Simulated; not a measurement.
# SiC (P6_3mc): H_i (antibonding, by C), q = −1

Wanted: the geometry of H_i (antibonding, by C) at charge −1 in SiC (P6_3mc), and the states that it brings. We take a cell of 108 host atoms with 1 H put in.

Calculated with an electronic-structure code; plane-wave PAW DFT, r2SCAN; relaxation and single points of a defect supercell at fixed charge in a uniform background.

### Step 1. Starting point

The cell holds 109 atoms: 54 Si, 54 C and 1 H. Its edges and angles: a = 9.375 Å, b = 9.375 Å, c = 15.334 Å, α = 90.0°, β = 90.0°, γ = 120.0°. It derives from SiC (space group P6_3mc). Nearest the centre at fractional (0.491, 0.509, 0.566): H109 at 0.00 Å, C59 at 1.12 Å, Si51 at 1.87 Å, Si101 at 1.87 Å, Si53 at 1.87 Å, C57 at 2.30 Å, C71 at 2.31 Å, C23 at 2.31 Å. The cell carries charge −1.

Known beforehand: the electronic dielectric constant, (7.09, 7.09, 7.35), and the static one, (10.43, 10.43, 10.95), computed on the host (DFPT, PBEsol, on the r2SCAN cell), and a cell off the functional's own equilibrium shifts the ionic part.

The relaxed host is scaled by +1.5 % along all axes; the dielectric constants are those of the unstrained host.

The cell's shortest repeat is 9.4 Å.

The run is spin-polarised, with the moment locked to 2 μB.

### Step 2. Relaxing the atoms, r2SCAN

Each atom starts 0.05 Å or so off its site in a random direction: a symmetric start keeps its symmetry, and would miss off-centre moves and Jahn–Teller distortions. Forces are taken at one point at (¼, ¼, ¼). The cell holds 1 electron more than the neutral one, with a uniform background that keeps it neutral on the whole. The moment is locked at 2 μB to get this spin state; other moments, where tried, are runs of their own.

qm1_M2.relax/input.yaml

```yaml
crystal:
  lattice:
    - [9.37453485, 0.0, 0.0]
    - [-4.68726743, 8.11858533, 0.0]
    - [0.0, 0.0, 15.33448237]
  atoms:
    - { symbol: Si, position: [0.11111111, 0.22222222, 0.8329854] }
    - { symbol: Si, position: [0.22222222, 0.11111111, 0.3329854] }
    - { symbol: Si, position: [0.22222222, 0.11111111, 0.66650102] }
[... 1 atom line left out ...]
    - { symbol: Si, position: [0.0, 0.0, 0.49972248] }
[... 3 atom lines left out ...]
    - { symbol: C, position: [0.11111111, 0.22222222, 0.70799668] }
[... 1 atom line left out ...]
    - { symbol: C, position: [0.22222222, 0.11111111, 0.54152848] }
[... 2 atom lines left out ...]
    - { symbol: Si, position: [0.22222222, 0.44444444, 0.3329854] }
    - { symbol: Si, position: [0.22222222, 0.44444444, 0.66650102] }
[... 1 atom line left out ...]
    - { symbol: Si, position: [0.0, 0.33333333, 0.49972248] }
[... 3 atom lines left out ...]
    - { symbol: C, position: [0.11111111, 0.55555556, 0.70799668] }
[... 1 atom line left out ...]
    - { symbol: C, position: [0.22222222, 0.44444444, 0.54152848] }
[... 3 atom lines left out ...]
    - { symbol: Si, position: [0.22222222, 0.77777778, 0.66650102] }
[... 1 atom line left out ...]
    - { symbol: Si, position: [0.0, 0.66666667, 0.49972248] }
[... 5 atom lines left out ...]
    - { symbol: C, position: [0.22222222, 0.77777778, 0.54152848] }
[... 1 atom line left out ...]
    - { symbol: Si, position: [0.44444444, 0.22222222, 0.8329854] }
[... 1 atom line left out ...]
    - { symbol: Si, position: [0.55555556, 0.11111111, 0.66650102] }
[... 1 atom line left out ...]
    - { symbol: Si, position: [0.33333333, 0.0, 0.49972248] }
[... 3 atom lines left out ...]
    - { symbol: C, position: [0.44444444, 0.22222222, 0.70799668] }
[... 1 atom line left out ...]
    - { symbol: C, position: [0.55555556, 0.11111111, 0.54152848] }
[... 1 atom line left out ...]
    - { symbol: Si, position: [0.44444444, 0.55555556, 0.8329854] }
    - { symbol: Si, position: [0.55555556, 0.44444444, 0.3329854] }
    - { symbol: Si, position: [0.55555556, 0.44444444, 0.66650102] }
[... 1 atom line left out ...]
    - { symbol: Si, position: [0.33333333, 0.33333333, 0.49972248] }
[... 2 atom lines left out ...]
    - { symbol: C, position: [0.33333333, 0.33333333, 0.37436694] }
    - { symbol: C, position: [0.44444444, 0.55555556, 0.70799668] }
[... 1 atom line left out ...]
    - { symbol: C, position: [0.55555556, 0.44444444, 0.54152848] }
[... 2 atom lines left out ...]
    - { symbol: Si, position: [0.55555556, 0.77777778, 0.3329854] }
    - { symbol: Si, position: [0.55555556, 0.77777778, 0.66650102] }
[... 1 atom line left out ...]
    - { symbol: Si, position: [0.33333333, 0.66666667, 0.49972248] }
[... 2 atom lines left out ...]
    - { symbol: C, position: [0.33333333, 0.66666667, 0.37436694] }
    - { symbol: C, position: [0.44444444, 0.88888889, 0.70799668] }
[... 1 atom line left out ...]
    - { symbol: C, position: [0.55555556, 0.77777778, 0.54152848] }
[... 5 atom lines left out ...]
    - { symbol: Si, position: [0.66666667, 0.0, 0.49972248] }
[... 7 atom lines left out ...]
    - { symbol: Si, position: [0.77777778, 0.55555556, 0.8329854] }
[... 1 atom line left out ...]
    - { symbol: Si, position: [0.88888889, 0.44444444, 0.66650102] }
[... 1 atom line left out ...]
    - { symbol: Si, position: [0.66666667, 0.33333333, 0.49972248] }
[... 2 atom lines left out ...]
    - { symbol: C, position: [0.66666667, 0.33333333, 0.37436694] }
    - { symbol: C, position: [0.77777778, 0.55555556, 0.70799668] }
[... 1 atom line left out ...]
    - { symbol: C, position: [0.88888889, 0.44444444, 0.54152848] }
[... 2 atom lines left out ...]
    - { symbol: Si, position: [0.88888889, 0.77777778, 0.3329854] }
    - { symbol: Si, position: [0.88888889, 0.77777778, 0.66650102] }
[... 1 atom line left out ...]
    - { symbol: Si, position: [0.66666667, 0.66666667, 0.49972248] }
[... 2 atom lines left out ...]
    - { symbol: C, position: [0.66666667, 0.66666667, 0.37436694] }
    - { symbol: C, position: [0.77777778, 0.88888889, 0.70799668] }
[... 1 atom line left out ...]
    - { symbol: C, position: [0.88888889, 0.77777778, 0.54152848] }
[... 1 atom line left out ...]
    - { symbol: H, position: [0.490717, 0.509283, 0.565909] }
  host:
    repeats: [3, 3, 1]
    atoms:
      - { symbol: Si, position: [0.33333333, 0.66666667, 0.8329854] }
      - { symbol: Si, position: [0.66666667, 0.33333333, 0.3329854] }
      # ... 10 more atoms of the perfect host
total_charge: -1
basis:
  ecutwfc: 500
  xc_grid: 2
hamiltonian:
  xc: r2scan
  pseudopotentials: { kind: paw, paw: { folder: soft_1 } }
kpoints:
  mp_grid: { grid: [1, 1, 1], shift: [0.25, 0.25, 0.25] }
magnetization:
  spin_polarized: true
  initial_magnetization: 2
  spin_locking: { lock_magnetization: hard }
scf:
  occupations: { method: fixed }
  max_iter: 80
output:
  forces: true
  charged_corrections:
    epsilon: [7.09, 7.09, 7.35]
    static_epsilon: [10.43, 10.43, 10.95]
    defect_position: [0.490717, 0.509283, 0.565909]
relax:
  f_tol: 0.02
  max_steps: 80
  random_displacement: { amplitude: 0.05, seed: 6419 }
checkpoint:
  write: "../qm1_M2.relax.run"
  compress: false
  write_wavefunctions: true
  write_every: 100000
```

The run is started by

```bash
$ dft run input.yaml --threads 8 --pin off --max-ram 15073MiB --backend cpu --events-out ev --progress --plain --runs-dir out
```

Numbers of over 12 decimals in the logs are rounded to 6 here.

Log:

```text
[... repeated set-up lines and file paths are left out, and long positions are rounded to six places ...]
Warning: This run holds its total moment fixed (magnetization.spin_locking.lock_magnetization: hard) and mixes its density by anderson or broyden (scf.mixing.algorithm, typed or taken by auto). [...]
Engine: dft, aarch64-unknown-linux-gnu
Pseudopotentials: kind: paw
Pseudopotential: Si, paw, valence charge 4, recommended cutoff 500 eV (meta_gga), soft_1/Si.paw
Pseudopotential: C, paw, valence charge 4, recommended cutoff 500 eV (meta_gga), soft_1/C.paw
Pseudopotential: H, paw, valence charge 1, recommended cutoff 500 eV (meta_gga), soft_1/H.paw
Functional definition: r2SCAN
  parameter k0 = 0.174
  parameter k1 = 0.065
  parameter a1 = 4.9479
  exchange = r2scan_x(k0 = k0, k1 = k1, a1 = a1)
  correlation = r2scan_c
Crystal: 109 atoms, lattice volume = 1167.076 Å³
Basis set: ecut = 500 eV, 29623 PW (Γ), exchange–correlation on 144×144×240 points (8 copies of the dense FFT grid, shifted against one another)
Bands: 327, of which v1, the nominal top of the filled ones, is band 217 counted from 1 (216 counted from 0)
Symmetry: 1 space group operations
k-points: 1
Non-local potential: Si, projectors of the file, l = 0: 2, l = 1: 2, l = 2: 1
Non-local potential: C, projectors of the file, l = 0: 2, l = 1: 2, l = 2: 1
Non-local potential: H, projectors of the file, l = 0: 2, l = 1: 1
PAW form: soft (Blöchl's): semilocal exchange-correlation on the pseudo side does not see the compensation charge
PAW frozen core: Si, regenerated for the run's functional (the file was generated under x = pbe(κ = 0.804, μ = 0.219515), c = pbe(β = 0.066725))
PAW frozen core: C, regenerated for the run's functional (the file was generated under x = pbe(κ = 0.804, μ = 0.219515), c = pbe(β = 0.066725))
PAW one-centre angular grid: Si, 302 points (default); XC on 160 Gauss nodes
PAW one-centre angular grid: C, 302 points (default); XC on 219 of its mesh's 2255 points in the sphere
PAW one-centre angular grid: H, 302 points (default); XC on 160 Gauss nodes
Initial density: superposition of atomic densities (chi_scale 0.1, normalization cell)
Starting moments: Σ|m| = 2 μB on 109 of 109 sites
Initial wavefunctions: pseudopotential atomic-orbital guess
Functional: x = r2scan, c = r2scan; τ floored in thin density (d = 2e-4 eV/Å³)
SCF iter   1: F=—  HF=-48198.648510 eV  |F-HF|=—  |Δ(HF+E_count)|=         —  Δρ=6.78e-2 (↑6.68e-2 ↓6.78e-2)  dr2=2.69e2  dr2_τ=6.80e0  dr2_m=7.93e-3  M=2.000 μB ∫|m|=2.000 μB  β_m=1.20  ethr=3.10e-3  ⟨swp⟩=5.0  Hψ=2226  notcnv=0  defer=212
preconditioner: auto → Resta (q_TF=auto, 2.314 Å⁻¹)  ε∞=3.9  [insulator: Δε(μ)=0.220 eV  Ē_g=13.365 eV  n_scr=244 (ndim 8)  ℏωp=22.6 eV  f_vac=0.000  ε∞_Penn≈3.9]
spin=Collinear: Resta preconditioning applied to the charge; magnetization (m = ρ↑ − ρ↓) channel mixes plain (no charge-response kernel on spin).
SCF iter   2: F=—  HF=-48145.854799 eV  |F-HF|=—  |Δ(HF+E_count)|=    5.28e1  Δρ=3.90e-2 (↑3.89e-2 ↓3.90e-2)  dr2=8.59e1  dr2_τ=3.60e-1  dr2_m=1.54e-3  M=2.000 μB ∫|m|=2.068 μB  β_m=1.20  ethr=3.10e-3  ⟨swp⟩=3.0  Hψ=1118  notcnv=0  defer=216  κ⁻¹=1.0e0(r=1)
SCF iter   3: F=—  HF=-48130.508889 eV  |F-HF|=—  |Δ(HF+E_count)|=    1.53e1  Δρ=1.52e-2 (↑1.52e-2 ↓1.52e-2)  dr2=7.49e0  dr2_τ=3.26e-2  dr2_m=1.14e-3  M=2.000 μB ∫|m|=2.129 μB  β_m=1.20  ethr=3.10e-3  ⟨swp⟩=3.0  Hψ=1004  notcnv=0  defer=216  κ⁻¹=6.1e-2(r=2)
SCF iter   4: F=—  HF=-48131.216934 eV  |F-HF|=—  |Δ(HF+E_count)|=   7.08e-1  Δρ=1.01e-2 (↑1.01e-2 ↓1.01e-2)  dr2=2.70e0  dr2_τ=1.40e-2  dr2_m=3.12e-4  M=2.000 μB ∫|m|=2.118 μB  β_m=1.20  ethr=1.73e-3  ⟨swp⟩=2.5  Hψ=940  notcnv=0  defer=216  κ⁻¹=4.3e-3(r=3)
SCF iter   5: F=—  HF=-48131.614451 eV  |F-HF|=—  |Δ(HF+E_count)|=   3.98e-1  Δρ=1.88e-3 (↑1.87e-3 ↓1.88e-3)  dr2=1.17e-1  dr2_τ=9.33e-4  dr2_m=1.32e-3  M=2.000 μB ∫|m|=2.111 μB  β_m=1.20  ethr=6.21e-4  ⟨swp⟩=2.0  Hψ=448  notcnv=0  defer=216  κ⁻¹=1.2e-3(r=4)
SCF iter   6: F=—  HF=-48131.665670 eV  |F-HF|=—  |Δ(HF+E_count)|=   5.12e-2  Δρ=8.14e-4 (↑8.14e-4 ↓8.00e-4)  dr2=4.84e-2  dr2_τ=1.45e-4  dr2_m=1.51e-4  M=2.000 μB ∫|m|=2.106 μB  β_m=1.20  ethr=2.70e-5  ⟨swp⟩=2.0  Hψ=828  notcnv=0  defer=216  κ⁻¹=2.8e-5(r=5)
SCF iter   7: F=—  HF=-48131.668699 eV  |F-HF|=—  |Δ(HF+E_count)|=   3.03e-3  Δρ=5.60e-4 (↑5.60e-4 ↓4.75e-4)  dr2=4.27e-2  dr2_τ=1.04e-4  dr2_m=2.23e-4  M=2.000 μB ∫|m|=2.102 μB  β_m=1.20  ethr=1.12e-5  ⟨swp⟩=3.5  Hψ=670  notcnv=0  defer=216  κ⁻¹=1.7e-5(r=6)
SCF iter   8: F=—  HF=-48131.667739 eV  |F-HF|=—  |Δ(HF+E_count)|=   9.59e-4  Δρ=2.61e-4 (↑2.46e-4 ↓2.61e-4)  dr2=3.11e-3  dr2_τ=1.35e-5  dr2_m=3.29e-5  M=2.000 μB ∫|m|=2.105 μB  β_m=1.20  ethr=9.84e-6  ⟨swp⟩=3.5  Hψ=830  notcnv=0  defer=216  κ⁻¹=1.0e-5(r=7)
SCF iter   9: F=—  HF=-48131.667830 eV  |F-HF|=—  |Δ(HF+E_count)|=   9.03e-5  Δρ=1.30e-4 (↑1.29e-4 ↓1.30e-4)  dr2=6.63e-4  dr2_τ=2.68e-6  dr2_m=8.17e-7  M=2.000 μB ∫|m|=2.105 μB  β_m=1.20  ethr=7.16e-7  ⟨swp⟩=1.5  Hψ=872  notcnv=0  defer=216  κ⁻¹=1.9e-6(r=8)
SCF iter  10: F=—  HF=-48131.668079 eV  |F-HF|=—  |Δ(HF+E_count)|=   2.50e-4  Δρ=2.77e-5 (↑2.77e-5 ↓2.73e-5)  dr2=2.95e-5  dr2_τ=5.72e-7  dr2_m=8.94e-7  M=2.000 μB ∫|m|=2.103 μB  β_m=1.20  ethr=1.53e-7  ⟨swp⟩=2.0  Hψ=878  notcnv=0  defer=216  κ⁻¹=1.1e-6(r=8)
SCF iter  11: F=—  HF=-48131.668079 eV  |F-HF|=—  |Δ(HF+E_count)|=   2.73e-7  Δρ=1.82e-5 (↑1.82e-5 ↓1.76e-5)  dr2=1.32e-5  dr2_τ=5.88e-8  dr2_m=5.35e-8  M=2.000 μB ∫|m|=2.103 μB  β_m=1.20  ethr=2.30e-9  ⟨swp⟩=4.0  Hψ=1753  notcnv=0  κ⁻¹=1.7e-6(r=8)
SCF iter  12: F=-48131.668072 eV  HF=-48131.668073 eV  |F-HF|=1.54e-6  |Δ(HF+E_count)|=   5.92e-6  Δρ=8.73e-6 (↑8.57e-6 ↓8.73e-6)  dr2=3.43e-6  dr2_τ=1.53e-8  dr2_m=2.19e-8  M=2.000 μB ∫|m|=2.104 μB  ethr=2.30e-9  ⟨swp⟩=4.0  Hψ=1533  notcnv=0
SCF 1 converged in 12 iterations: F = -48131.668072 eV  dr2 = 3.43e-6
  greatest PAW one-centre occupation: 0.679 electrons in one spin orbital (limit 2), on the C atom at site 58 (counted from 0), in its partial waves of l = 0
relax step   1: F+E_penalty+E_count = -48131.66807164 eV  Δ(F+E_penalty+E_count) = +0.000e0 eV  max|allowed force component| = 3.338e0 eV/Å  Δτ_max = 0.0000 Å  (12 SCF iters, dr2 threshold 1.00e-5 eV, accepted)
[... the SCF cycles and remarks between the steps are left out from here to the last step ...]
relax step   2: F+E_penalty+E_count = -48134.54407990 eV  Δ(F+E_penalty+E_count) = -2.876e0 eV  max|allowed force component| = 1.259e0 eV/Å  Δτ_max = 0.0996 Å  (9 SCF iters, dr2 threshold 1.00e-4 eV, accepted)
[...]
SCF iter   2: F=—  HF=-48136.174836 eV  |F-HF|=—  |Δ(HF+E_count)|=   7.59e-6  Δρ=4.14e-5 (↑4.14e-5 ↓4.14e-5)  dr2=7.72e-5  dr2_τ=1.54e-7  dr2_m=6.22e-8  M=2.000 μB ∫|m|=2.186 μB  β_m=1.20  ethr=3.50e-8  ⟨swp⟩=2.0  Hψ=993  notcnv=0  defer=216  κ⁻¹=1.0e0(r=1)
SCF iter   3: F=—  HF=-48136.174345 eV  |F-HF|=—  |Δ(HF+E_count)|=   4.90e-4  Δρ=1.93e-5 (↑1.90e-5 ↓1.93e-5)  dr2=1.47e-5  dr2_τ=4.31e-8  dr2_m=2.44e-8  M=2.000 μB ∫|m|=2.186 μB  β_m=1.20  ethr=1.78e-8  ⟨swp⟩=2.0  Hψ=689  notcnv=0  defer=211  κ⁻¹=2.7e-1(r=2)
SCF iter   4: F=—  HF=-48136.174344 eV  |F-HF|=—  |Δ(HF+E_count)|=   1.08e-6  Δρ=7.24e-6 (↑7.08e-6 ↓7.24e-6)  dr2=2.04e-6  dr2_τ=7.30e-9  dr2_m=1.01e-8  M=2.000 μB ∫|m|=2.186 μB  β_m=1.20  ethr=3.39e-9  ⟨swp⟩=2.0  Hψ=768  notcnv=0  defer=211  κ⁻¹=1.7e-2(r=3)
SCF iter   5: F=—  HF=-48136.174344 eV  |F-HF|=—  |Δ(HF+E_count)|=   2.80e-7  Δρ=3.00e-6 (↑3.00e-6 ↓2.98e-6)  dr2=3.67e-7  dr2_τ=1.17e-9  dr2_m=2.04e-9  M=2.000 μB ∫|m|=2.186 μB  β_m=1.20  ethr=4.69e-10  ⟨swp⟩=2.5  Hψ=859  notcnv=0  defer=211  κ⁻¹=1.0e-3(r=4)
SCF iter   6: F=—  HF=-48136.174344 eV  |F-HF|=—  |Δ(HF+E_count)|=   5.26e-8  Δρ=1.74e-6 (↑1.71e-6 ↓1.74e-6)  dr2=9.31e-8  dr2_τ=4.44e-10  dr2_m=1.04e-9  M=2.000 μB ∫|m|=2.186 μB  β_m=1.20  ethr=2.30e-11  ⟨swp⟩=4.0  Hψ=1558  notcnv=0  κ⁻¹=8.6e-4(r=5)
SCF iter   7: F=-48136.174345 eV  HF=-48136.174345 eV  |F-HF|=9.42e-9  |Δ(HF+E_count)|=   3.87e-8  Δρ=6.24e-7 (↑6.24e-7 ↓6.16e-7)  dr2=2.64e-8  dr2_τ=7.57e-11  dr2_m=2.90e-10  M=2.000 μB ∫|m|=2.186 μB  ethr=2.14e-11  ⟨swp⟩=3.5  Hψ=1499  notcnv=0
SCF 19 converged in 7 iterations: F = -48136.174345 eV  dr2 = 2.64e-8
relax step  19: F+E_penalty+E_count = -48136.17434450 eV  Δ(F+E_penalty+E_count) = -2.080e-4 eV  max|allowed force component| = 1.224e-2 eV/Å  Δτ_max = 0.0030 Å  (7 SCF iters, accepted)
NSCF: frozen V_eff on 1 k-points
the band table was solved once a step of the walk had ended and its energy, with any forces and stress, was formed, with the checks that follow a solve (3332 applications of the Hamiltonian). They found nothing against the state; [...]
iter 1 solved again at ethr=6.13e-12 eV; its pass at ethr=3.10e-3 eV (dr2=2.66e-8 eV) is discarded
SCF iter   1: F=—  HF=-48136.174345 eV  |F-HF|=—  |Δ(HF+E_count)|=         —  Δρ=6.24e-7 (↑6.24e-7 ↓6.16e-7)  dr2=2.65e-8  dr2_τ=7.56e-11  dr2_m=2.89e-10  M=2.000 μB ∫|m|=2.186 μB  β_m=1.20  ethr=6.13e-12  ⟨swp⟩=1.0  Hψ=1822  notcnv=0
SCF iter   2: F=-48136.174345 eV  HF=-48136.174345 eV  |F-HF|=3.35e-10  |Δ(HF+E_count)|=   1.90e-9  Δρ=4.37e-7 (↑4.36e-7 ↓4.37e-7)  dr2=9.63e-9  dr2_τ=3.78e-11  dr2_m=1.26e-11  M=2.000 μB ∫|m|=2.186 μB  ethr=6.11e-12  ⟨swp⟩=3.0  Hψ=1108  notcnv=0
SCF 20 converged in 2 iterations: F = -48136.174345 eV  dr2 = 9.63e-9
NSCF: frozen V_eff on 1 k-points
the band table was solved once a step of the walk had ended and its energy, with any forces and stress, was formed, with the checks that follow a solve (2108 applications of the Hamiltonian). They found nothing against the state; [...]
SCF converged after 2 iterations
Stability not checked: this state was not tested for a lower state beside it, because the mixer in use, unlike msr1, does not test its closes by its own steps (another_mixer; see scf.mixing.algorithm and scf.lower_state_search)
Magnetization: 2.0000 μB (218.0000 up, 216.0000 down)
Absolute magnetization: 2.1917 μB (∫|ρ↑−ρ↓|, with the PAW one-centre terms)
Spin contamination: 0.0066 ħ² per cell (⟨S²⟩ above its minimum at these occupations)
Per-site moments (μB) at R_I (Å): [(0.002191, 0.785827), (0.00204233, 0.783862), (0.0050304, 0.786313), [... 106 left out ...]
Free energy (F): -48136.174345 eV
Harris-Foulkes:  -48136.174345 eV  (|F-HF|=3.35e-10)
Internal energy: -48136.174345 eV  (E = F + TS)
E sigma→0 (E₀):  -48136.174345 eV
Fermi energy:    11.486996 (↑ 11.617321, ↓ 8.554849) eV
--- Per-component energies (eV) ---
  E_band       = 1184.609715
  E_kinetic    = 7124.349643
  E_local      = -5313.378403  (includes V_loc(G=0)·N_el)
  E_nonlocal   = 2361.047183
  E_hartree    = 1774.172842
  E_xc         = -5457.211977
  E_vxc        = -6335.693858  (∫ρ·V_xc dr)
  E_paw        = -33466.145974  (= ΣΔE_a)
  E_vpaw       = -496.241293  (= ΣTr[D̂ρ^β])
  E_aug_tail   = 0.000747  (compensation charges beyond the density's cutoff)
  E_vtau       = 296.180051  (kinetic-family band-sum trace: ∫τ·v_τ [+ j·A + Jᵃ·Aᵃ] dr)
  E_ewald      = -15153.543227
  E_core_change = -5.465177  (= ΣΔE_core)
  E_smearing   = -0.000000  (= −TS)
  E_closure    = 0.000000  (closes the sum)
  E_deformation_potential = -17.317986  (in the stress; not in F)
  Σ components = -48136.174345   (vs F -48136.174345, Δ=0.00e0)
--- Forces (eV/Å), atoms counted from 1 ---
  atom   1  Si    -0.00070374    -0.00027438    -0.00313269
  atom   2  Si     0.00099397    -0.00040415    -0.00000697
  [... 12 atoms left out ...]
  atom  15  Si    -0.00202252    -0.00134530    -0.00035130
  [... 7 atoms left out ...]
  atom  23  C      0.00177307    -0.00179343    -0.00074800
  [... 27 atoms left out ...]
  atom  51  Si     0.00078118     0.00550486    -0.01264576
  [... 1 atom left out ...]
  atom  53  Si     0.00054577     0.00049870    -0.00159755
  [... 3 atoms left out ...]
  atom  57  C      0.00097585    -0.00055600     0.00493085
  [... 1 atom left out ...]
  atom  59  C      0.00159920     0.00289784    -0.00889423
  [... 3 atoms left out ...]
  atom  63  Si     0.00232433     0.00195026    -0.00245805
  [... 7 atoms left out ...]
  atom  71  C     -0.00169999    -0.00174667    -0.00301605
  [... 29 atoms left out ...]
  atom 101  Si     0.00037244     0.00065602     0.00006965
  [... 7 atoms left out ...]
  atom 109  H     -0.00213361    -0.00529892     0.00921458
  max |Σ_I F_I| component: 4.54e-2 eV/Å
--- Charged-cell corrections in eV (Makov–Payne, q = -1.000 e, ε = [10.430, 10.430, 10.950]) ---
  F (periodic)     = -48136.174345  (uncorrected; the corrections below are reported, never added to it)
  E_corr1          = +0.164062  (monopole, q²α_M/2ε̄L, of the cell on which ε is isotropic)
  F Makov-Payne    = -48136.010283  (F + E_corr1; no measured alignment; for a localised charge, not one spread in a band: unchecked)
  no potential alignment in this run, which stands beside a crystal: run the host's input off dft write-host-input, and read the two finished runs by dft place-levels (neither reads a slab, a wire or a sheet, whose cell leaves a vacuum)
--- Band table (eV) ---
  k-point 0 ↑: bands = ["-6.7274", "-6.4545", "-6.2805", "-6.2023", [... 319 left out ...] "17.2613", "17.2931", "17.3074", "17.3494"]
  k-point 0 ↓: bands = ["-6.6844", "-6.4155", "-6.2374", "-6.1802", [... 319 left out ...] "17.2938", "17.3249", "17.3432", "17.3830"]
--- Relaxed structure (19 steps of the walk, 19 accepted, 0 SCFs on fresh bases) ---
  F+E_penalty+E_count = -48136.17434450 eV   max|allowed force component| = 1.224e-2 eV/Å
  atoms:
    - { symbol: Si, position: [0.111490, 0.221597, 0.833206] }
    - { symbol: Si, position: [0.219981, 0.110875, 0.331125] }
    [... 12 atoms left out ...]
    - { symbol: Si, position: [0.221863, 0.444071, 0.666225] }
    [... 7 atoms left out ...]
    - { symbol: C, position: [0.221702, 0.444513, 0.540863] }
    [... 27 atoms left out ...]
    - { symbol: Si, position: [0.555889, 0.444296, 0.709095] }
    [... 1 atom left out ...]
    - { symbol: Si, position: [0.327633, 0.331708, 0.494814] }
    [... 3 atoms left out ...]
    - { symbol: C, position: [0.441494, 0.558692, 0.710504] }
    [... 1 atom left out ...]
    - { symbol: C, position: [0.554249, 0.444955, 0.522812] }
    [... 3 atoms left out ...]
    - { symbol: Si, position: [0.555744, 0.778049, 0.666243] }
    [... 7 atoms left out ...]
    - { symbol: C, position: [0.554763, 0.777565, 0.540872] }
    [... 29 atoms left out ...]
    - { symbol: Si, position: [0.667571, 0.671617, 0.494821] }
    [... 7 atoms left out ...]
    - { symbol: H, position: [0.553185, 0.446426, 0.593834] }
```

The job ended after 10 min (8 threads of Arm Neoverse V2, shared host; peak memory 5.6 GiB; 80 min of CPU time).

(Part 1 of 2 ends here.)

[Logs are printed without paths, hosts, clocks, repeated set-up lines and the standing remarks that a program may print on its own settings, such as how far it seeks lower states.]

[Hosts, paths, dates, database ids (printed as entryN), source tags and the programs' standing remarks are cut or masked in the printed files.]

[A defect's name tells the site on which it was built; relaxed atoms can leave that site.]

[For some hosts the program warned that the k-mesh of the response run may be too coarse for force constants and the static dielectric constant; such warnings are not shown here.]
